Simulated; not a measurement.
# EuSi3Ni: which magnetic order is lowest

A self-consistent run ends on one state, which hangs on the start. Several orders of EuSi3Ni are therefore started and their energies compared.

Calculated with an electronic-structure code; LDA with U = 6 eV on Eu f; plane-wave spin-polarised DFT, collinear, default PAW files, self-consistent single point.

Most raw output is cut from this account.

In doubt: couplings from runs with rigid moments are approximate, which bears on exchange couplings and what follows from them.

## 1. Set-up

The structure is tetragonal, space group I4mm (No. 107). Conventional cell: a = 4.129 Å, b = 4.129 Å, c = 9.575 Å, α = 90.00°, β = 90.00°, γ = 90.00°. Nearest to Eu lie 12 Si at 3.04 to 3.20 Å and 5 Ni at 3.26 to 3.35 Å. Nearest to Si lie 2 Ni at 2.30 Å and 6 Si at 2.55 to 2.92 Å and 4 Eu at 3.12 to 3.20 Å. Si has 1 Ni at 2.29 Å and 4 Si at 2.55 Å and 4 Eu at 3.04 Å nearest. Nearest to Ni lie 5 Si at 2.29 to 2.30 Å and 5 Eu at 3.26 to 3.35 Å. Farther neighbours are not listed.

## 2. Start 1: ferro ++

The first start has every moment pointing the same way.

File input.yaml:

```yaml
crystal:
  lattice:
    - [-2.06472071, 2.06472071, 4.78771846]
    - [2.06472071, -2.06472071, 4.78771846]
    - [2.06472071, 2.06472071, -4.78771846]
  atoms:
    - { symbol: Eu, position: [0.98565035, 0.98565035, 0.0], spin: 7.0 }
    - { symbol: Si, position: [0.74090589, 0.24090589, 0.5] }
    - { symbol: Si, position: [0.24090589, 0.74090589, 0.5] }
    - { symbol: Si, position: [0.39658321, 0.39658321, 0.0] }
    - { symbol: Ni, position: [0.63595466, 0.63595466, 0.0], spin: 1.0 }
magnetization:
  spin_polarized: true
kpoints:
  mp_grid: { grid: [12, 12, 12] }
hamiltonian:
  xc: lda
  hubbard:
    sites: [{ species: Eu, l: f, u_eff: 6.0 }]
    projectors: ortho-atomic
scf:
  occupations: { method: fermi_dirac, width: 0.1 }
checkpoint:
  write: ground.run
  compress: false
  write_wavefunctions: false
  write_every: 100000
```

On the command line:

```bash
> dft run input.yaml --threads 4 --pin off --max-ram 8192MiB --backend cpu --events-out ev --progress --plain --runs-dir out
```

Wall time 92 s (4 threads of Arm Neoverse V1, shared host); peak memory 1.2 GiB; 5.9 min of CPU time.

Site moment by atom:

```
atom  site moment (μB)
 Eu1              6.81
 Si2             -0.02
 Si3             -0.02
 Si4             -0.01
 Ni5             -0.02
```

The run ends ferromagnetic, with moments up to 6.81 μB; some typed moments fell under 0.15 μB.

## 3. Start 2: ferri +−

Opposed moments come next; the k mesh has the same density, so that energies compare.

input.yaml, as its differences from that of step 2:

```diff
@@ -10,3 +10,3 @@
     - { symbol: Si, position: [0.39658321, 0.39658321, 0.0] }
-    - { symbol: Ni, position: [0.63595466, 0.63595466, 0.0], spin: 1.0 }
+    - { symbol: Ni, position: [0.63595466, 0.63595466, 0.0], spin: -1.0 }
 magnetization:
```

Run time: 96 s. Hardware: 4 threads; peak memory 1.2 GiB; 5.9 min of CPU time.

Site moment by atom:

```
atom  site moment (μB)
 Eu1              6.81
 Si2             -0.02
 Si3             -0.02
 Si4             -0.01
 Ni5             -0.02
```

The run ends ferromagnetic, with moments up to 6.81 μB; some typed moments fell under 0.15 μB.

## 4. Order 3, typed as antiferro q=(0,1/2,0) +−+−

Wavevectors q are in fractions of the reciprocal vectors of the first cell as typed.

This order needs a doubled cell of 10 atoms.

input.yaml, the sections that differ from step 3:

```yaml
crystal:
  lattice:
    - [-2.06472071, 2.06472071, 4.78771846]
    - [4.12944142, -4.12944142, 9.57543692]
    - [2.06472071, 2.06472071, -4.78771846]
  atoms:
    - { symbol: Eu, position: [0.98565035, 0.492825175, 0.0], spin: 7.0 }
    - { symbol: Eu, position: [0.98565035, 0.992825175, 0.0], spin: -7.0 }
    - { symbol: Si, position: [0.74090589, 0.120452945, 0.5] }
    - { symbol: Si, position: [0.74090589, 0.620452945, 0.5] }
    - { symbol: Si, position: [0.24090589, 0.370452945, 0.5] }
    - { symbol: Si, position: [0.24090589, 0.870452945, 0.5] }
    - { symbol: Si, position: [0.39658321, 0.198291605, 0.0] }
    - { symbol: Si, position: [0.39658321, 0.698291605, 0.0] }
    - { symbol: Ni, position: [0.63595466, 0.31797733, 0.0], spin: 1.0 }
    - { symbol: Ni, position: [0.63595466, 0.81797733, 0.0], spin: -1.0 }
kpoints:
  mp_grid: { grid: [12, 6, 12] }
# magnetization, hamiltonian, scf, checkpoint: as in step 3
```

Elapsed: 6.5 min, on 4 threads; peak memory 4.6 GiB.

Residual by cycle:

cycle, log10 residual and a bar from the least value:
```
        1        1.1 ##############################
        2        0.5 ##########################
        3        0.6 ###########################
        4       -0.3 ######################
        5       -0.8 ###################
        6       -2.5 ##########
        7       -1.7 ##############
        8       -2.1 ############
        9       -1.7 ##############
       10       -2.8 ########
       11       -3.4 #####
       12       -4.3
```

The run was cut off at its time limit.

After 12 cycles the residual stands at 5.6e-5.

## 5. Run 4 (antiferro q=(1/2,1/2,1/2) +−+−)

The density is converged from the given moments; the state reached depends on that start.

This order needs a doubled cell of 10 atoms.

input.yaml, the sections that differ from step 4:

```yaml
crystal:
  lattice:
    - [-4.12944142, 4.12944142, 9.57543692]
    - [0.0, 0.0, 9.57543692]
    - [0.0, 4.12944142, 0.0]
  atoms:
    - { symbol: Eu, position: [0.0, 0.98565035, 0.0], spin: 7.0 }
    - { symbol: Eu, position: [0.5, 0.98565035, 0.0], spin: -7.0 }
    - { symbol: Si, position: [0.0, 0.24090589, 0.5] }
    - { symbol: Si, position: [0.5, 0.24090589, 0.5] }
    - { symbol: Si, position: [0.5, 0.74090589, 0.5] }
    - { symbol: Si, position: [0.0, 0.74090589, 0.5] }
    - { symbol: Si, position: [0.0, 0.39658321, 0.0] }
    - { symbol: Si, position: [0.5, 0.39658321, 0.0] }
    - { symbol: Ni, position: [0.0, 0.63595466, 0.0], spin: 1.0 }
    - { symbol: Ni, position: [0.5, 0.63595466, 0.0], spin: -1.0 }
kpoints:
  mp_grid: { grid: [6, 12, 12] }
# magnetization, hamiltonian, scf, checkpoint: as in step 4
```

The job ended after 4.1 min (4 threads; peak memory 2.3 GiB; 16 min of CPU time).

The run ends antiferromagnetic, with moments up to 6.82 μB; some typed moments fell under 0.15 μB, 0.0940 meV an atom above the first run in free energy.

## 6. Start 5: antiferro q=(0,0,1/2) +−+−

This order needs a doubled cell of 10 atoms.

This run holds the same structure in another cell (a 11.216 → 5.608 Å, b 9.575 → 5.608 Å, c 4.129 → 11.216 Å, α 90.0 → 136.8°, β 68.4 → 136.8°, γ 31.4 → 62.8°).

input.yaml, the sections that differ from step 5:

```yaml
crystal:
  lattice:
    - [-2.06472071, 2.06472071, 4.78771846]
    - [2.06472071, -2.06472071, 4.78771846]
    - [4.12944142, 4.12944142, -9.57543692]
  atoms:
    - { symbol: Eu, position: [0.98565035, 0.98565035, 0.0], spin: 7.0 }
    - { symbol: Eu, position: [0.98565035, 0.98565035, 0.5], spin: -7.0 }
    - { symbol: Si, position: [0.74090589, 0.24090589, 0.25] }
    - { symbol: Si, position: [0.74090589, 0.24090589, 0.75] }
    - { symbol: Si, position: [0.24090589, 0.74090589, 0.25] }
    - { symbol: Si, position: [0.24090589, 0.74090589, 0.75] }
    - { symbol: Si, position: [0.39658321, 0.39658321, 0.0] }
    - { symbol: Si, position: [0.39658321, 0.39658321, 0.5] }
    - { symbol: Ni, position: [0.63595466, 0.63595466, 0.0], spin: 1.0 }
    - { symbol: Ni, position: [0.63595466, 0.63595466, 0.5], spin: -1.0 }
kpoints:
  mp_grid: { grid: [12, 12, 6] }
# magnetization, hamiltonian, scf, checkpoint: as in step 5
```

The job ended after 5.5 min (4 threads; peak memory 3.2 GiB).

The run ends antiferromagnetic, with moments up to 6.82 μB; some typed moments fell under 0.15 μB, 0.924 meV an atom above the first run in free energy.

## 7. Start 6: antiferro q=(0,1/2,0) +−−+

This order needs a doubled cell of 10 atoms.

This run holds the same structure in another cell (b 5.608 → 11.216 Å, c 11.216 → 5.608 Å).

input.yaml, the sections that differ from step 6:

```yaml
crystal:
  lattice:
    - [-2.06472071, 2.06472071, 4.78771846]
    - [4.12944142, -4.12944142, 9.57543692]
    - [2.06472071, 2.06472071, -4.78771846]
  atoms:
    - { symbol: Eu, position: [0.98565035, 0.492825175, 0.0], spin: 7.0 }
    - { symbol: Eu, position: [0.98565035, 0.992825175, 0.0], spin: -7.0 }
    - { symbol: Si, position: [0.74090589, 0.120452945, 0.5] }
    - { symbol: Si, position: [0.74090589, 0.620452945, 0.5] }
    - { symbol: Si, position: [0.24090589, 0.370452945, 0.5] }
    - { symbol: Si, position: [0.24090589, 0.870452945, 0.5] }
    - { symbol: Si, position: [0.39658321, 0.198291605, 0.0] }
    - { symbol: Si, position: [0.39658321, 0.698291605, 0.0] }
    - { symbol: Ni, position: [0.63595466, 0.31797733, 0.0], spin: -1.0 }
    - { symbol: Ni, position: [0.63595466, 0.81797733, 0.0], spin: 1.0 }
kpoints:
  mp_grid: { grid: [12, 6, 12] }
# magnetization, hamiltonian, scf, checkpoint: as in step 6
```

Run time: 6.5 min. Hardware: 4 threads; peak memory 4.6 GiB.

Residual by cycle:

cycle, log10 residual and a bar from the least value:
```
        1        1.1 ##############################
        2        0.5 ##########################
        3        0.6 ###########################
        4       -0.3 ######################
        5       -0.8 ###################
        6       -2.5 ##########
        7       -1.7 ##############
        8       -2.2 ###########
        9       -2.0 ############
       10       -2.7 #########
       11       -3.5 ####
       12       -4.2
```

The run was cut off at its time limit.

After 12 cycles the residual stands at 6.2e-5.

## 8. Energies of the orders

Lowest of the starts tried; no proof of the ground state; magnetic atoms are those with over 0.25 μB in the lowest state with moments; «order kept» is no where a typed moment turned over or fell under 0.15 μB. Ranking, by row:

```
                   typed order        final state  order kept  energy over the lowest (meV an atom)  energy (meV a magnetic atom)  largest moment (μB)  net moment (μB a cell)  atoms
                      ferri +-      ferromagnetic          no                                     0                             0                6.814                   6.904      5
                      ferro ++      ferromagnetic          no                                     0                             0                6.814                   6.904      5
antiferro q=(1/2,1/2,1/2) +-+-  antiferromagnetic          no                                 0.094                          0.47                6.819                       0     10
    antiferro q=(0,0,1/2) +-+-  antiferromagnetic          no                                 0.924                         4.618                6.818                       0     10
```

## 9. Summary of results

```json
{
  "lowest state found": "ferromagnetic (typed ferri +−)",
  "largest site moment in that state": "6.81 μB",
  "net moment a cell in that state": "6.9 μB",
  "next state": "antiferromagnetic, 0.470 meV a magnetic atom higher"
}
```

Of the runs that finished, the ferromagnetic state from the start «ferri +−» lies lowest, with moments up to 6.81 μB, 0.47 meV a magnetic atom below the next, an antiferromagnetic state. The two lowest states lie so close that the mesh, the functional or spin–orbit coupling could swap them. A coupling run on the lowest state with moments reads a negative rotation (-0.30 meV a cell at q = (0.07, -0.07, 0.07) of its cell, a point of a coarse mesh), so another order, collinear or not, may lie lower; for orders in the ranking the self-consistent energies outweigh this reading. Not in the ranking, since the run did not finish: «antiferro q=(0,1/2,0) +−+−» and «antiferro q=(0,1/2,0) +−−+».

To bear in mind: Only free energies at a smearing of 0.1 eV are compared; with states at the Fermi level the differences shift at zero width. Only 3 distinct collinear end states were compared; further patterns, canted and longer-period orders are not in the ranking. The cell is a computed entry of a database, at its computed volume; whether it is the phase that this substance takes at low temperature was not checked, so the results belong to this structure alone. The 4f shell is half filled, so it carries no orbital moment to first order.

[Logs and program files are shortened in this print: banners, set-up blocks, solver, clock and traceback lines can be left out without a mark of their own.]

[Logs are printed without paths, hosts, clocks, repeated set-up lines and the standing remarks that a program may print on its own settings, such as how far it seeks lower states.]

[Hosts, paths, dates, database ids (printed as entryN), source tags and the programs' standing remarks are cut or masked in the printed files.]

[Where a cell is said to come from a database of computed structures, the database is the Materials Project.]
